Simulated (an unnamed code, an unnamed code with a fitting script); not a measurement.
**Interlayer binding of BaHI (P4/nmm) on a ladder of methods**

Do cheaper functionals agree with RPA on interlayer binding of BaHI (P4/nmm)?

Method: density functionals and EXX+RPA, plane waves, in the unnamed code.

## 1. Set-up

It takes space group P4/nmm (No. 129, tetragonal). The conventional cell has a = 4.828 Å, b = 4.828 Å, c = 7.867 Å, α = 90.00°, β = 90.00°, γ = 90.00°. Ba has 4 H at 2.84 Å and 6 I at 3.56 to 4.01 Å nearest. Nearest to H lie 4 Ba at 2.84 Å. I has 4 H at 3.49 Å and 6 Ba at 3.56 to 4.01 Å nearest. Farther neighbours and most contacts between anions are not listed.

Structure file:

```cif
data_structure
_symmetry_space_group_name_H-M 'P 1'
_symmetry_Int_Tables_number 1
_cell_length_a 4.8280
_cell_length_b 4.8280
_cell_length_c 7.8670
_cell_angle_alpha 90.000
_cell_angle_beta 90.000
_cell_angle_gamma 90.000
_cell_volume 183.38
loop_
_atom_site_label
_atom_site_type_symbol
_atom_site_fract_x
_atom_site_fract_y
_atom_site_fract_z
_atom_site_occupancy
Ba1 Ba 0.00000 0.50000 0.19000 1
Ba2 Ba 0.50000 0.00000 0.81000 1
H3 H 0.00000 0.00000 0.00000 1
H4 H 0.50000 0.50000 0.00000 1
I5 I 0.00000 0.50000 0.68000 1
I6 I 0.50000 0.00000 0.32000 1
```

The cell and positions come from the Crystallography Open Database and are kept as given unless a step says otherwise. The program's search for lower electronic states was switched off, so nothing shows that the state found is the lowest. Spin-orbit coupling is left out unless a step names it.

## 2. Energy LDA

This step: DFT, LDA, plane waves, PAW.

Input file input.yaml:

```yaml
crystal:
  lattice:
    - [4.828, 0.0, 0.0]
    - [0.0, 4.828, 0.0]
    - [0.0, 0.0, 7.867]
  atoms:
    - { symbol: Ba, position: [0.0, 0.5, 0.19] }
    - { symbol: Ba, position: [0.5, 0.0, 0.81] }
    - { symbol: H, position: [0.0, 0.0, 0.0] }
    - { symbol: H, position: [0.5, 0.5, 0.0] }
    - { symbol: I, position: [0.0, 0.5, 0.68] }
    - { symbol: I, position: [0.5, 0.0, 0.32] }
kpoints:
  mp_grid: { grid: [6, 6, 4] }
hamiltonian:
  xc: lda
  pseudopotentials: { kind: paw, source: dft }
scf:
  occupations: { method: fixed }
  n_extra_bands: 6
  lower_state_search: "off"
  convergence: { dr2_threshold: 1.0e-09 }
output:
  eigenvalues: true
```

The run is started by

```sh
> dft run input.yaml --threads 16 --pin off --max-ram 64512MiB --backend cuda --events-out ev --progress --plain --runs-dir out --devices 1 --max-vram 157GiB
```

Numbers of over 12 decimals in the logs are rounded to 6 here.

Output:

```text
scf.n_extra_bands = 6 over 28 filled bands (N_el = 56.0): the run solves 34 bands
GPUs: using 1 of 1 available (devices: 1).
Engine: dft, aarch64-unknown-linux-gnu
Pseudopotentials: kind: paw
Pseudopotential: Ba, paw, valence charge 10, recommended cutoff 300 eV (normal), Ba.paw
Pseudopotential: H, paw, valence charge 1, recommended cutoff 800 eV (normal), H.paw
Pseudopotential: I, paw, valence charge 17, recommended cutoff 520 eV (normal), I.paw
Functional definition: SPW92
  exchange = slater_x
  correlation = pw_c
device memory: the entry about to start is reckoned to put 5.3 GiB on a device that reports 182.5 GiB free (of which the cap on the GPU budget leaves the run 157.0 GiB)
GPU FFT provider: cuFFT
GPU libraries: cuBLAS 13.8.1, cuFFT 12.4.0, cuSOLVER 12.3.2
GPU matrix products: emulated (plane waves: as basis.precision tells), large ones in fixed point in workspaces of 1.00 GiB
Crystal: 6 atoms, lattice volume = 183.376 Å³
Basis set: ecut = 800 eV, 9381 PW (Γ)
Bands: 34, of which v1, the nominal top of the filled ones, is band 28 counted from 1 (27 counted from 0)
Symmetry: 16 space group operations
Space group: P4/nmm (ITA 129), of the structure as read, at distance tolerance 5.7e-5 Å
k-points: 30 of 144
Non-local potential: Ba, projectors of the file, l = 0: 3, l = 1: 2, l = 2: 2, l = 3: 2
Non-local potential: H, projectors of the file, l = 0: 2, l = 1: 1, l = 2: 1
Non-local potential: I, projectors of the file, l = 0: 2, l = 1: 2, l = 2: 3, l = 3: 2
PAW form: soft (Blöchl's): semilocal exchange-correlation on the pseudo side does not see the compensation charge
PAW frozen core: Ba, regenerated for the run's functional, and the local potential with it (the file was generated under x = pbe(κ = 0.804, μ = 0.219515), c = pbe(β = 0.066725))
PAW frozen core: I, regenerated for the run's functional, and the local potential with it (the file was generated under x = pbe(κ = 0.804, μ = 0.219515), c = pbe(β = 0.066725))
PAW one-centre angular grid: Ba, 194 points (default); XC on 64 Gauss nodes
PAW one-centre angular grid: H, 110 points (default); XC on 64 Gauss nodes
PAW one-centre angular grid: I, 590 points (default); XC on 64 Gauss nodes
Initial density: superposition of atomic densities (chi_scale 0.1, normalization cell, long waves kept (reshape's long-wave potential 0.13 eV rms))
Initial wavefunctions: pseudopotential atomic-orbital guess
GPU buffer pool allocated for 151875 grid points (all kernels)
GPU transforms: local potential and band sums: pruned to the plane-wave sphere, on 45×45×75
Functional: x = slater, c = lda
SCF iter   1: F=—  HF=-26293.973306 eV  |F-HF|=—  |Δ(HF+E_count)|=         —  Δρ=6.69e-2  dr2=3.06e1  ethr=3.10e-3  ⟨swp⟩=5.6  Hψ=5133  notcnv=0  defer=97
preconditioner: auto → Resta (q_TF=auto, 2.239 Å⁻¹)  ε∞=3.2  [insulator: Δε(μ)=0.656 eV  Ē_g=10.356 eV  n_scr=36 (ndim 8)  ℏωp=15.5 eV  f_vac=0.001  ε∞_Penn≈3.2]
SCF iter   2: F=—  HF=-26286.667629 eV  |F-HF|=—  |Δ(HF+E_count)|=    7.31e0  Δρ=2.30e-2  dr2=1.36e0  ethr=3.10e-3  ⟨swp⟩=4.1  Hψ=2631  notcnv=0  defer=89
SCF iter   3: F=—  HF=-26286.130252 eV  |F-HF|=—  |Δ(HF+E_count)|=   5.37e-1  Δρ=9.93e-3  dr2=2.48e-1  ethr=2.43e-3  ⟨swp⟩=3.0  Hψ=1464  notcnv=0  defer=105
SCF iter   4: F=—  HF=-26286.031783 eV  |F-HF|=—  |Δ(HF+E_count)|=   9.85e-2  Δρ=2.11e-3  dr2=9.56e-3  ethr=4.44e-4  ⟨swp⟩=3.3  Hψ=1649  notcnv=0  defer=116
SCF iter   5: F=—  HF=-26286.032143 eV  |F-HF|=—  |Δ(HF+E_count)|=   3.60e-4  Δρ=7.51e-4  dr2=8.70e-4  ethr=1.71e-5  ⟨swp⟩=3.1  Hψ=1638  notcnv=0  defer=119
SCF iter   6: F=—  HF=-26286.032242 eV  |F-HF|=—  |Δ(HF+E_count)|=   9.85e-5  Δρ=1.80e-4  dr2=6.11e-5  ethr=1.55e-6  ⟨swp⟩=2.0  Hψ=1800  notcnv=0  defer=119
SCF iter   7: F=—  HF=-26286.032229 eV  |F-HF|=—  |Δ(HF+E_count)|=   1.31e-5  Δρ=4.60e-5  dr2=2.95e-6  ethr=1.09e-7  ⟨swp⟩=2.0  Hψ=1794  notcnv=0  defer=111
SCF iter   8: F=—  HF=-26286.031924 eV  |F-HF|=—  |Δ(HF+E_count)|=   3.04e-4  Δρ=1.04e-5  dr2=1.90e-7  ethr=5.27e-9  ⟨swp⟩=2.9  Hψ=1966  notcnv=0  defer=103
SCF iter   9: F=—  HF=-26286.031924 eV  |F-HF|=—  |Δ(HF+E_count)|=   6.59e-8  Δρ=2.95e-6  dr2=8.37e-9  ethr=3.39e-10  ⟨swp⟩=2.6  Hψ=1906  notcnv=0  defer=103
SCF iter  10: F=-26286.031924 eV  HF=-26286.031924 eV  |F-HF|=1.09e-11  |Δ(HF+E_count)|=   1.21e-9  Δρ=5.23e-7  dr2=2.55e-10  ethr=1.79e-12  ⟨swp⟩=13.9  Hψ=5926  notcnv=0
SCF 1 converged in 10 iterations: F = -26286.031924 eV  dr2 = 2.55e-10
[...]
SCF converged after 10 iterations
Free energy (F): -26286.031924 eV
Harris-Foulkes:  -26286.031924 eV  (|F-HF|=1.09e-11)
Internal energy: -26286.031924 eV  (E = F + TS)
E sigma→0 (E₀):  -26286.031924 eV
Fermi energy:    5.799398 eV
--- Per-component energies (eV) ---
  E_band       = -894.346463
  E_kinetic    = 1013.710292
  E_local      = -7362.585194  (includes V_loc(G=0)·N_el)
  E_nonlocal   = 2113.587349
  E_hartree    = 2405.673261
  E_xc         = -1196.796370
  E_vxc        = -747.467315  (∫ρ·V_xc dr)
  E_paw        = -18822.492677  (= ΣΔE_a)
  E_vpaw       = -722.938270  (= ΣTr[D̂ρ^β])
  E_aug_tail   = -0.000058  (compensation charges beyond the density's cutoff)
  E_ewald      = -4439.257870
  E_core_change = 2.129343  (= ΣΔE_core)
  E_smearing   = -0.000000  (= −TS)
  E_closure    = -0.000000  (closes the sum)
  Σ components = -26286.031924   (vs F -26286.031924, Δ=0.00e0)
--- Band table (eV; the first three rows and the last of 30) ---
  k-point 0: bands = [... 24 lower, 4.2220, 4.2220, 4.6895, 4.7943, 8.3620, 9.1997, 9.1997, 9.4689, ... 2 higher]
  k-point 1: bands = [... 24 lower, 4.2479, 4.2479, 4.6992, 5.4017, 8.1301, 9.2899, 9.2995, 9.2995, ... 2 higher]
  k-point 2: bands = [... 24 lower, 4.2711, 4.2711, 4.7091, 5.7994, 7.9672, 8.9932, 9.4196, 9.4196, ... 2 higher]
  k-point 29: bands = [... 24 lower, 3.8005, 3.8005, 4.8964, 4.8964, 10.2647, 10.2647, 10.4871, 10.4871, ... 2 higher]
```

Wall time 1.5 s (1 × NVIDIA GB200 with 16 threads of Arm Neoverse V2, shared host); peak memory 1.1 GiB.

Total energy -26286.0319 eV.

## 3. Energy r2SCAN

The meta-GGA depends on the orbitals through the kinetic-energy density, which usually opens the gap somewhat.

This step: DFT, r2SCAN, plane waves, PAW.

input.yaml: that of step 2 with these lines changed.

```diff
@@ -15,3 +15,3 @@
 hamiltonian:
-  xc: lda
+  xc: r2scan
   pseudopotentials: { kind: paw, source: dft }
```

Output:

```text
[...]
GPUs: using 1 of 1 available (devices: 1).
[...]
GPU FFT provider: cuFFT
GPU libraries: cuBLAS 13.8.1, cuFFT 12.4.0, cuSOLVER 12.3.2
[...]
Crystal: 6 atoms, lattice volume = 183.376 Å³
Basis set: ecut = 1000 eV, 13233 PW (Γ), exchange–correlation on 288×288×480 points (64 copies of the dense FFT grid, shifted against one another)
[...]
--- Band table (eV; the first three rows and the last of 30) ---
  k-point 0: bands = [... 24 lower, 4.1879, 4.1879, 4.7117, 4.9275, 8.9707, 9.8356, 9.8356, 10.0388, ... 2 higher]
  k-point 1: bands = [... 24 lower, 4.2119, 4.2119, 4.7189, 5.4576, 8.7228, 9.9397, 9.9397, 10.1719, ... 2 higher]
  k-point 2: bands = [... 24 lower, 4.2335, 4.2335, 4.7261, 5.8010, 8.5549, 9.9809, 10.0648, 10.0648, ... 2 higher]
  k-point 29: bands = [... 24 lower, 3.7636, 3.7636, 4.9047, 4.9047, 11.0572, 11.0572, 11.1428, 11.1428, ... 2 higher]
[key lines of the parts left out:]
SCF converged after 10 iterations
Free energy (F): -26999.935097 eV
Fermi energy:    5.801031 eV
```

It took 2.1 s on 1 × NVIDIA GB200 with 16 threads; peak memory 1.4 GiB.

Total energy -26999.9351 eV.

## 4. Energy r2SCAN+rVV10

This step: DFT, r2SCAN with rVV10, plane waves, PAW.

input.yaml: that of step 3 with these lines changed.

```diff
@@ -17,2 +17,3 @@
   pseudopotentials: { kind: paw, source: dft }
+  dispersion: rvv10
 scf:
```

Output:

```text
[...]
GPUs: using 1 of 1 available (devices: 1).
[...]
GPU FFT provider: cuFFT
GPU libraries: cuBLAS 13.8.1, cuFFT 12.4.0, cuSOLVER 12.3.2
[...]
Crystal: 6 atoms, lattice volume = 183.376 Å³
Basis set: ecut = 1000 eV, 13233 PW (Γ), exchange–correlation on 288×288×480 points (64 copies of the dense FFT grid, shifted against one another)
[...]
--- Band table (eV; the first three rows and the last of 30) ---
  k-point 0: bands = [... 24 lower, 4.1710, 4.1710, 4.6858, 4.8964, 8.9134, 9.7865, 9.7865, 9.9638, ... 2 higher]
  k-point 1: bands = [... 24 lower, 4.1953, 4.1953, 4.6934, 5.4368, 8.6575, 9.8922, 9.8922, 10.1044, ... 2 higher]
  k-point 2: bands = [... 24 lower, 4.2171, 4.2171, 4.7010, 5.7863, 8.4860, 9.8976, 10.0198, 10.0198, ... 2 higher]
  k-point 29: bands = [... 24 lower, 3.7419, 3.7419, 4.8820, 4.8820, 11.0128, 11.0128, 11.0781, 11.0781, ... 2 higher]
[key lines of the parts left out:]
SCF converged after 10 iterations
Free energy (F): -26991.334920 eV
Fermi energy:    5.786276 eV
```

Elapsed: 3.2 s, on 1 × NVIDIA GB200 with 16 threads; peak memory 1.4 GiB.

Total energy -26991.3349 eV.

## 5. Energy r2SCAN-D4

This step: DFT, r2SCAN with D4 dispersion, plane waves, PAW.

input.yaml: that of step 4 with these lines changed.

```diff
@@ -17,3 +17,3 @@
   pseudopotentials: { kind: paw, source: dft }
-  dispersion: rvv10
+  dispersion: d4
 scf:
```

Output:

```text
[...]
GPUs: using 1 of 1 available (devices: 1).
[...]
GPU FFT provider: cuFFT
GPU libraries: cuBLAS 13.8.1, cuFFT 12.4.0, cuSOLVER 12.3.2
[...]
Crystal: 6 atoms, lattice volume = 183.376 Å³
Basis set: ecut = 1000 eV, 13233 PW (Γ), exchange–correlation on 288×288×480 points (64 copies of the dense FFT grid, shifted against one another)
[...]
--- Band table (eV; the first three rows and the last of 30) ---
  k-point 0: bands = [... 24 lower, 4.1879, 4.1879, 4.7117, 4.9275, 8.9707, 9.8356, 9.8356, 10.0388, ... 2 higher]
  k-point 1: bands = [... 24 lower, 4.2119, 4.2119, 4.7189, 5.4576, 8.7228, 9.9397, 9.9397, 10.1719, ... 2 higher]
  k-point 2: bands = [... 24 lower, 4.2335, 4.2335, 4.7261, 5.8010, 8.5549, 9.9809, 10.0648, 10.0648, ... 2 higher]
  k-point 29: bands = [... 24 lower, 3.7636, 3.7636, 4.9047, 4.9047, 11.0572, 11.0572, 11.1428, 11.1428, ... 2 higher]
[key lines of the parts left out:]
SCF converged after 10 iterations
Free energy (F): -27000.358797 eV
Fermi energy:    5.801031 eV
```

The job ended after 2.1 s (1 × NVIDIA GB200 with 16 threads; peak memory 1.4 GiB; 3.1 s of CPU time).

Total energy -27000.3588 eV.

## 6. Energy RPA

The RPA correlation energy is summed at several response cutoffs, since it converges slowly from above.

This step: EXX+RPA on LDA, plane waves, norm-conserving pseudopotentials.

input.yaml: that of step 5 with these lines changed.

```diff
@@ -13,10 +13,8 @@
 kpoints:
-  mp_grid: { grid: [6, 6, 4] }
+  mp_grid: { grid: [3, 3, 2] }
 hamiltonian:
-  xc: r2scan
-  pseudopotentials: { kind: paw, source: dft }
-  dispersion: d4
+  xc: lda
+  pseudopotentials: { kind: nc, xc_functional: pbe }
 scf:
   occupations: { method: fixed }
-  n_extra_bands: 6
   lower_state_search: "off"
@@ -24,2 +22,8 @@
 output:
-  eigenvalues: true
+  rpa_energy:
+    ecut_chi_ladder: [180, 210, 240, 270, 300]
+    long_wavelength: optical_limit
+    n_empty_bands: 764
+basis:
+  ecutwfc: 979.609905
+  xc_grid: 3
```

Output:

```text
GPUs: using 1 of 1 available (devices: 1).
[...]
GPU FFT provider: cuFFT
GPU libraries: cuBLAS 13.8.1, cuFFT 12.4.0, cuSOLVER 12.3.2
[...]
Crystal: 6 atoms, lattice volume = 183.376 Å³
Basis set: ecut = 979.609905 eV, 12793 PW (Γ), exchange–correlation on 150×150×243 points (27 copies of the dense FFT grid, shifted against one another)
Bands: 24, of which v1, the nominal top of the filled ones, is band 18 counted from 1 (17 counted from 0)
Symmetry: 16 space group operations
[...]
k-points: 6 of 18
[...]
GPU buffer pool allocated for 202500 grid points (all kernels)
[...]
SCF iter   1: F=—  HF=-2265.150878 eV  |F-HF|=—  |Δ(HF+E_count)|=         —  Δρ=4.63e-2  dr2=1.92e1  ethr=3.10e-3  ⟨swp⟩=8.5  Hψ=814  notcnv=0  defer=22
[...]
SCF iter  10: F=-2260.109727 eV  HF=-2260.109727 eV  |F-HF|=3.64e-12  |Δ(HF+E_count)|=  1.01e-10  Δρ=8.84e-8  dr2=2.00e-11  ethr=2.78e-12  ⟨swp⟩=19.2  Hψ=1082  notcnv=0
SCF 1 converged in 10 iterations: F = -2260.109727 eV  dr2 = 2.00e-11
[...]
NSCF: frozen V_eff on 6 k-points
[...]
EXX+RPA screening: q 1/6 (q-point 3)
EXX+RPA screening: q 1/6 (q-point 4)
EXX+RPA screening: q 3/6 (q-point 5)
EXX+RPA screening: q 3/6 (q-point 6)
EXX+RPA screening: q 5/6 (q-point 2)
EXX+RPA screening: q 5/6 (q-point 1)
[...]
SCF converged after 10 iterations
Free energy (F): -2260.109727 eV
[...]
Internal energy: -2260.109727 eV  (E = F + TS)
E sigma→0 (E₀):  -2260.109727 eV
Fermi energy:    5.018239 eV
[...]
--- Band table (eV; the first three rows and the last of 6) ---
  k-point 0: bands = [... 14 lower, 3.4425, 3.4425, 3.8422, 3.9953, 7.4903, 8.3460, 8.3460, 8.6161, ... 2 higher]
  k-point 1: bands = [... 14 lower, 3.4947, 3.4947, 3.8625, 5.0182, 7.0914, 8.2077, 8.5665, 8.5665, ... 2 higher]
  k-point 2: bands = [... 14 lower, 3.0148, 3.1681, 4.2978, 4.6764, 7.9339, 8.1358, 8.3410, 8.3990, ... 2 higher]
  k-point 5: bands = [... 14 lower, 2.9567, 3.0437, 4.1398, 4.3466, 8.8978, 9.1954, 9.2985, 9.4493, ... 2 higher]
--- EXX+RPA: 3×3×2 mesh (6 irreducible q, 60/108 k–q pairs), 782 bands' worth read of 787 solved (the sum completed by the states above those read; Γ's head and wings end at those read), 18 occupied, 13 frequency nodes, the response taken to reach 762.9 eV, pair-density box ratio 4, q→0 included in E_x (Coulomb truncated on the Wigner–Seitz cell) and E_c (k·p head, wings) ---
  smallest occupied→empty transition 2.073e0 eV, smallest direct gap 2.073e0 eV
  indirect gap at most 2.073e0 eV, over 6 k-points of the mesh
  E_x                     =      -310.365051 eV
  E_xc[n_v+n_c], E_xc[n_v] =      -586.030796, -338.228803 eV (parent functional, the pass's orbitals; any nonlocal part keeps n_c)
  E_c ladder  E_cut^χ (eV)   ⟨N_G⟩      E_cut^sphere (eV)      E_c (eV)
                  180.00     1005.5            179.99        -47.687713
                  210.00     1269.8            210.29        -48.562430
                  240.00     1544.8            239.65        -49.141256
                  270.00     1850.4            270.29        -49.569085
                  300.00     2162.5            299.89        -49.871633
  E_c(E_cut→∞)            =       -51.788245 ± 0.026277 eV  (E_cut^-3/2 fit over 5 rungs)
  S(q), 5 of 5 wave vectors   |q| (1/Å)       S_0(q)   S_0 (bands read)   S_RPA(q)   (top rung; structure_factors; the frequency nodes sum S_0 to within 2.9e-7)
    ( 0.0000,  0.0000,  0.5000)    0.39934     0.059950           0.059873   0.029582
    ( 0.0000,  0.3333,  0.0000)    0.43380     0.071385           0.071293   0.035241
    ( 0.0000,  0.3333,  0.5000)    0.58962     0.119770           0.119601   0.063110
    ( 0.3333,  0.3333,  0.0000)    0.61349     0.128907           0.128723   0.067914
    ( 0.3333,  0.3333,  0.5000)    0.73201     0.170160           0.169898   0.094496
  core–valence xc dropped  : E_EXX =     -1984.443982 eV   E_EXX+RPA =     -2036.232227 eV
  core–valence xc semilocal: E_EXX =     -2232.245975 eV   E_EXX+RPA =     -2284.034220 eV
```

Elapsed: 1.9 min, on 1 × NVIDIA GB200 with 16 threads; peak memory 6.8 GiB; 27 min of CPU time.

Numbers from this step:

```yaml
exact_exchange_energy: -310.3651 eV
rpa_correlation_energy: -51.7882 eV
```

Extrapolated from these cutoffs, the correlation energy is -8.63 eV per atom (fit error 0.00); such a limit moves with the range of cutoffs.

(Part 1 of 2 ends here.)

[Paths, hosts, dates, memory and timing lines, banners, echoed tables and standing remarks are left out of the program output.]

[Logs are printed without paths, hosts, clocks, repeated set-up lines and the standing remarks that a program may print on its own settings, such as how far it seeks lower states.]

[Runs of the session that timed out or met a known fault of the program may be left out.]

[Hosts, paths, dates, database ids (printed as entryN), source tags and the programs' standing remarks are cut or masked in the printed files.]
